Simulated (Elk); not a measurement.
# BeSe: convergence and level of theory in optics

Aim: to see which settings the spectrum of BeSe depends on, and what each costs. The cell comes from an older database entry, whose edges can differ from later determinations, mostly by under a per cent.

Method: DFT, PBE, all-electron APW+lo, Dirac cores, scalar-relativistic bands, independent-particle optical response without local fields, in Elk 11.2.3 (patched build).

The database entry behind the starting cell differs from later determinations by our own check (about 1.3 % short), so it need not match the best structure at ambient conditions.

### 1. Set-up

It takes space group F-43m (No. 216, cubic). Conventional cell: a = 5.070 Å, b = 5.070 Å, c = 5.070 Å, α = 90.00°, β = 90.00°, γ = 90.00°. Nearest to Se lie 4 Be at 2.20 Å. Be has 4 Se at 2.20 Å nearest. Farther neighbours and most contacts between anions are not listed.

### 2. Ground state

The self-consistent density comes first; it also tells whether there is a gap, which decides the occupations and the need for a Drude term.

This step: DFT, PBE, all-electron APW+lo, Dirac cores, scalar-relativistic bands, ground state (Elk 11.2.3 (patched build)).

elk.in

```
tasks
  0
  120

xctype
  20

nempty
  14

lorbcnd
  .true.

rgkmax
  7.0

swidth
  0.0018375

maxscl
  100

epsengy
  1e-05

sppath
  './'

avec
  0.000000000000 4.790455725926 4.790455725926
  4.790455725926 0.000000000000 4.790455725926
  4.790455725926 4.790455725926 0.000000000000

atoms
  2
  'Se.in'
  1
  0.750000000000 0.750000000000 0.750000000000   0.000 0.000 0.000
  'Be.in'
  1
  0.000000000000 0.000000000000 0.000000000000   0.000 0.000 0.000

ngridk
  12 12 12
```

Launch:

```bash
$ OMP_NUM_THREADS=4 elk
```

Numbers of over 12 decimals in the logs are rounded to 6 here.

Output:

```text
┌─────────────────────────┐
│ Elk code version 11.2.3 │
└─────────────────────────┘

All units are atomic (Hartree, Bohr, etc.)

┌─────────────────────────────────────────────────┐
│ Ground-state run starting from atomic densities │
└─────────────────────────────────────────────────┘

Lattice vectors :
   0.000000000       4.790455726       4.790455726
   4.790455726       0.000000000       4.790455726
   4.790455726       4.790455726       0.000000000

Reciprocal lattice vectors :
 -0.6558024608      0.6558024608      0.6558024608
[...]
interstitial                :    2.689747515
 muffin-tins (core leakage)
  species : 1 (Se)
   atom 1                    :    32.55025581     (  0.8670385632E-04)
  species : 2 (Be)
   atom 1                    :    2.759996671     (  0.1434215273E-02)
 total in muffin-tins        :    35.31025249
 total calculated charge     :    37.99850430
 total charge                :    38.00000000
 error                       :   0.1495703507E-02

┌──────────────────────────────┐
│ Self-consistent loop stopped │
└──────────────────────────────┘

Warning : core states of species 2 leak from the muffin-tin :   0.1434215273E-02

Wrote STATE.OUT
[key lines of the parts left out:]
total energy                :     -2445.0638135298
```

Elapsed: 21 s, on 4 threads of Arm Neoverse V1, shared host; peak memory 0.09 GiB.

This step gave:

* total energy: -2445 Ha
* Fermi energy: 5.783 eV
* DOS at the Fermi level: 2.01e-9 states/eV/cell
* gap on the k-mesh: 2.536 eV
* direct gap on the mesh: 4.698 eV

There is a gap, 2.54 eV on this mesh (points off the mesh can give less), so no carriers' term is needed.

### 3. Independent particles

The spectrum is a sum over vertical transitions between filled and empty bands at the fixed density, so many empty bands are needed.

This step: DFT, PBE, all-electron APW+lo, Dirac cores, scalar-relativistic bands, independent-particle optical response without local fields (Elk 11.2.3 (patched build)).

Edit elk.in of step 2 so:

```diff
@@ -1,4 +1,6 @@
 tasks
-  0
-  120
+  121
+
+optcomp
+  1 1
 
@@ -17,9 +19,7 @@
 swidth
-  0.0018375
+  0.0055124
 
-maxscl
-  100
-
-epsengy
-  1e-05
+wplot
+  400 100 0
+  0.0 0.80849
```

Launch:

```bash
$ OMP_NUM_THREADS=4 elk
```

Output:

```text
┌─────────────────────────────────┐
│ Elk code version 11.2.3 started │
└─────────────────────────────────┘

Info(readinput): the functional depends on the density's gradient
 muffin-tin radial points multiplied by    2.00000
 (not where nrmtscf is given)

┌────────────────────┐
│ Current task : 121 │
└────────────────────┘
Info(checkmt): changed muffin-tin radius of species 1 (Se) from   2.4000 to   2.3421
Info(checkmt): changed muffin-tin radius of species 2 (Be) from   1.8000 to   1.7566

Info(findsymcrys): atomic basis shift (lattice) :
  0.2500000000      0.2500000000      0.2500000000
See GEOMETRY.OUT for new atomic positions

Info(dielectric):
 dielectric tensor written to EPSILON_ij.OUT
 optical conductivity written to SIGMA_ij.OUT
 for components
  i = 1, j = 1

┌──────────────────┐
│ Elk code stopped │
└──────────────────┘
```

Wall time 2.2 s (4 threads); peak memory 0.04 GiB.

Read-outs, printed or worked out from the files:

| Item | Value |
| --- | --- |
| electronic dielectric constant ε∞, mean over x, y and z (by symmetry where fewer were run) | 6.494 |
| main peak of Im epsilon, first axis | 6.257 eV |

Values under the direct gap are tails of Lorentzian lines. The Im ε, E ∥ x by photon energy; read off at these points:

```
photon energy (eV)  Im ε, E ∥ x
               0.0            0
               1.0       0.0387
               2.0       0.0913
               3.0        0.190
               4.0        0.480
               5.0         4.61
               6.0         18.9
               6.3         20.8
               7.0         16.1
               8.0         6.76
               9.0         5.50
              10.0         2.05
              11.0         2.65
              12.0         1.39
              13.0         1.36
              14.0        0.812
              15.0        0.772
              16.0        0.585
              17.0        0.453
              18.0        0.413
              19.0        0.438
              20.0        0.287
              21.0        0.206
```

The Im ε, E ∥ x has its highest peak at 6.27 eV. 

### 4. RPA with local fields

The induced potential is part of this response.

This step: DFT, PBE, all-electron APW+lo, Dirac cores, scalar-relativistic bands, RPA, optical limit (Elk 11.2.3 (patched build)).

Edit elk.in of step 3 so:

```diff
@@ -1,3 +1,9 @@
 tasks
-  121
+  320
+
+fxctype
+  1
+
+gmaxrf
+  2.2
```

Launch:

```bash
$ OMP_NUM_THREADS=4 elk
```

Output:

```text
┌─────────────────────────────────┐
│ Elk code version 11.2.3 started │
└─────────────────────────────────┘

Info(readinput): the functional depends on the density's gradient
 muffin-tin radial points multiplied by    2.00000
 (not where nrmtscf is given)

┌────────────────────┐
│ Current task : 320 │
└────────────────────┘
Info(checkmt): changed muffin-tin radius of species 1 (Se) from   2.4000 to   2.3421
Info(checkmt): changed muffin-tin radius of species 2 (Be) from   1.8000 to   1.7566

Info(findsymcrys): atomic basis shift (lattice) :
  0.2500000000      0.2500000000      0.2500000000
See GEOMETRY.OUT for new atomic positions

Info(tddftlr):
 Dielectric tensor written to EPSILON_TDDFT_ij.OUT
 Inverse written to EPSINV_TDDFT_ij.OUT
 Macroscopic part written to EPSM_TDDFT_ij.OUT
 for components
  i = 1, j = 1

 Faraday angle parameters Δδ and Δβ written to FARADAY.OUT
 MOKE Kerr angle written to KERR_TDDFT.OUT
 Magnetic linear dichroism (MLD) spectrum written to MLD.OUT

 Note that the q-vector is zero and therefore the head of the
 tensor is a 3 × 3 matrix and the wings are 3 × ngrf matrices

┌──────────────────┐
│ Elk code stopped │
└──────────────────┘
```

The job ended after 4.9 min (4 threads; peak memory 0.11 GiB; 18 min of CPU time).

Read-outs, printed or worked out from the files:

```
electronic dielectric constant ε∞, mean over x, y and z (by symmetry where fewer were run) : 5.635
main peak of Im epsilon, first axis                                                        : 6.313 eV
```

The runs together. The Im ε by photon energy; read off at these points:

```
photon energy (eV)  base run  RPA with local fields
               0.0         0                      -
               1.0    0.0387                 0.0305
               2.0    0.0913                 0.0717
               3.0     0.190                  0.147
               4.0     0.480                  0.366
               5.0      4.61                   3.41
               6.0      18.9                   13.2
               6.3      20.8                   16.4
               7.0      16.1                   13.1
               8.0      6.76                   6.65
               9.0      5.50                   5.43
              10.0      2.05                   2.38
              11.0      2.65                   2.70
              12.0      1.39                   1.68
              13.0      1.36                   1.51
              14.0     0.812                  0.914
              15.0     0.772                   1.03
              16.0     0.585                  0.642
              17.0     0.453                  0.545
              18.0     0.413                  0.474
              19.0     0.438                  0.473
              20.0     0.287                  0.383
              21.0     0.206                  0.351
```

ε∞ goes from 6.49 to 5.63 and the main peak goes from 6.26 to 6.31 eV, at 14 times the base run's time with the bands' step included (this step alone took 4.9 min, against 2.2 s).

### 5. ALDA kernel

The adiabatic LDA kernel adds short-range exchange and correlation to the response; in crystals it binds no excitons.

This step: DFT, PBE, all-electron APW+lo, Dirac cores, scalar-relativistic bands, linear-response TDDFT with the ALDA kernel, optical limit (Elk 11.2.3 (patched build)).

Edit elk.in of step 4 so:

```diff
@@ -4,3 +4,3 @@
 fxctype
-  1
+  3
```

Launch:

```bash
$ OMP_NUM_THREADS=4 elk
```

Output:

```text
┌─────────────────────────────────┐
│ Elk code version 11.2.3 started │
└─────────────────────────────────┘

Info(readinput): the functional depends on the density's gradient
 muffin-tin radial points multiplied by    2.00000
 (not where nrmtscf is given)

┌────────────────────┐
│ Current task : 320 │
└────────────────────┘
Info(checkmt): changed muffin-tin radius of species 1 (Se) from   2.4000 to   2.3421
Info(checkmt): changed muffin-tin radius of species 2 (Be) from   1.8000 to   1.7566

Info(findsymcrys): atomic basis shift (lattice) :
  0.2500000000      0.2500000000      0.2500000000
See GEOMETRY.OUT for new atomic positions

Info(tddftlr):
 Dielectric tensor written to EPSILON_TDDFT_ij.OUT
 Inverse written to EPSINV_TDDFT_ij.OUT
 Macroscopic part written to EPSM_TDDFT_ij.OUT
 for components
  i = 1, j = 1

 Faraday angle parameters Δδ and Δβ written to FARADAY.OUT
 MOKE Kerr angle written to KERR_TDDFT.OUT
 Magnetic linear dichroism (MLD) spectrum written to MLD.OUT

 Note that the q-vector is zero and therefore the head of the
 tensor is a 3 × 3 matrix and the wings are 3 × ngrf matrices

┌──────────────────┐
│ Elk code stopped │
└──────────────────┘
```

Wall time 4.9 min (4 threads); peak memory 0.11 GiB; 18 min of CPU time.

Numbers from this step:

| Quantity | Value |
| --- | --- |
| electronic dielectric constant ε∞, mean over x, y and z (by symmetry where fewer were run) | 6.036 |
| main peak of Im epsilon, first axis | 6.267 eV |

The runs together. Table of Im ε by photon energy; read off at these points:

```
photon energy (eV)  RPA with local fields  ALDA kernel
               1.0                 0.0305       0.0349
               2.0                 0.0717       0.0823
               3.0                  0.147        0.171
               4.0                  0.366        0.435
               5.0                   3.41         4.24
               6.0                   13.2         16.7
               6.3                   16.4         18.7
               7.0                   13.1         13.9
               8.0                   6.65         6.43
               9.0                   5.43         5.36
              10.0                   2.38         2.16
              11.0                   2.70         2.64
              12.0                   1.68         1.52
              13.0                   1.51         1.43
              14.0                  0.914        0.848
              15.0                   1.03        0.906
              16.0                  0.642        0.610
              17.0                  0.545        0.497
              18.0                  0.474        0.443
              19.0                  0.473        0.451
              20.0                  0.383        0.349
              21.0                  0.351        0.294
```

Against “RPA with local fields”: ε∞ goes from 5.63 to 6.04 and the main peak goes from 6.31 to 6.27 eV, at about the same cost with the bands' step included (this step alone took 4.9 min, against 4.9 min).

### 6. Runs side by side

Times include the step that made the bands; memory is that of the last step alone.

Times are for 4 threads of Arm Neoverse V1, shared host. The runs compared:

```
no.                    run  electronic dielectric constant ε∞, mean over x, y and z (by symmetry where fewer were run)  main peak of Im epsilon, first axis (eV)     time  memory (GiB)
  1  independent particles                                                                                       6.494                                     6.257     23 s          0.04
  2  RPA with local fields                                                                                       5.635                                     6.313  5.2 min          0.11
  3            ALDA kernel                                                                                       6.036                                     6.267  5.2 min          0.11
```

### 7. Summary of results

| Quantity | Value |
| --- | --- |
| electronic dielectric constant ε∞, mean over x, y and z (by symmetry where fewer were run) (independent particles) | 6.49 |
| main peak of Im epsilon, first axis | 6.26 eV |

ε∞ moves most in “RPA with local fields” (-13 %) and “ALDA kernel, local fields included” (-7 %). On the mesh the gap is 2.54 eV and the least direct gap 4.70 eV, so on this mesh the band edges lie at different points. Across the runs of step 6 the electronic dielectric constant ε∞, mean over x, y and z (by symmetry where fewer were run) runs from 5.63 (RPA with local fields) to 6.49 (independent particles), while the wall time spans a factor of 14. In the base spectrum excitons and phonon-assisted transitions are missing, and so are local fields; PBE gaps are as a rule too small, which pulls the onset down and ε∞ up. The sum runs over mesh points, so small or evenly spaced maxima can still be ripples of the mesh.

[Machine, clock and banner lines and Python warnings are left out of the logs.]

[Logs are printed without paths, hosts, clocks, repeated set-up lines and the standing remarks that a program may print on its own settings, such as how far it seeks lower states.]

[Hosts, paths, dates, database ids (printed as entryN), source tags and the programs' standing remarks are cut or masked in the printed files.]
